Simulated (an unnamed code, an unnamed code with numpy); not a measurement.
## GaP: strain of the second free axis against imposed strain, fitted and tested on a withheld row

System: GaP, 1 Ga and 1 P in the cell. From the study “GaP under uniaxial strain along [110]”.

Method: DFT r2SCAN, spin-orbit coupling, plane waves, PAW; PAW set soft_1 (unnamed code). Settings shared by all rows: cutoff 500 eV, 8×8×8 k-mesh. Under compression the gap changes by -91 meV for each per cent of compression (line through 5 points, worst residual 5 meV). Under tension the gap changes by -95 meV for each per cent of tension (line through 5 points, worst residual 5 meV). Semilocal functionals usually give gaps that are too small, and light masses that are too light along with them.

Strain along [110] imposed, the two axes across it free; first free axis [1-10], second [001].

Computed values, one withheld:

```tsv
imposed strain	strain of the second free axis
-0.02	0.00824
-0.015	0.00618
-0.01	?
-0.005	0.00206
0	0.00000
0.005	-0.00206
0.01	-0.00412
0.015	-0.00618
0.02	-0.00824
```

Q: Fit the rows given and predict the strain of the second free axis at imposed strain = -0.01.

**Law.** Within linear elasticity a free axis answers in proportion to the imposed strain x; a constant takes up the residual stress of the start and a quadratic term the anharmonic part. In symbols, η = c0 + c1 x + c2 x².

**Fit.** Least squares on 8 rows gives c0 = 0, c1 = -0.412 and c2 = 0.

```tsv
imposed strain	computed	fit	computed − fit
-0.02	0.00824	0.008240	0.000000
-0.015	0.00618	0.006180	0.000000
-0.005	0.00206	0.002060	0.000000
0	0.00000	0.000000	0.000000
0.005	-0.00206	-0.002060	0.000000
0.01	-0.00412	-0.004120	0.000000
0.015	-0.00618	-0.006180	0.000000
0.02	-0.00824	-0.008240	0.000000
```

The ratio is c1 = -0.412.

**Prediction.** At imposed strain = -0.01 the law predicts 0.004120. The computed value is 0.00412, within one unit of its last digit of the prediction. The row lies between fitted rows, so this is an interpolation. The miss is of the size of the rounding of the printed values.

Wall times in the study that this comes from, which may hold more runs than are used here (unnamed code, r2SCAN, spin-orbit, GaP, 2 atoms, cutoff 500 eV), all on 4 threads of Intel Xeon at 2.50GHz (Skylake/Cascade Lake), shared host:

| run | k-mesh | dense mesh | runs | wall time |
| --- | --- | --- | --- | --- |
| SCF | 6×6×6 | – | 1 | 14 s |
| cell relaxation | 8×8×8 | – | 2 | 38 to 70 s each |
| SCF | 8×8×8 | – | 1 | 22 s |
| SCF, dense-mesh levels and bands, from a saved state | 8×8×8 | 14×14×14 | 1 | 46 s |
| SCF and states at listed k-points, from a saved state | 8×8×8 | – | 23 | 19 to 88 s each |
| relaxation of atoms | 8×8×8 | – | 9 | 1.9 to 2.5 min each |
| SCF, dense-mesh levels and bands, from a saved state | 8×8×8 | 8×8×8 | 8 | 53 to 68 s each |

Each time is that of one step. Some steps read the files of earlier runs, which need not all be listed here.

[Launcher and loader lines and one remark on files are left out of these logs.]

[Logs are printed without paths, hosts, clocks, repeated set-up lines and the standing remarks that a program may print on its own settings, such as how far it seeks lower states.]

[Hosts, paths, dates, database ids (printed as entryN), source tags and the programs' standing remarks are cut or masked in the printed files.]
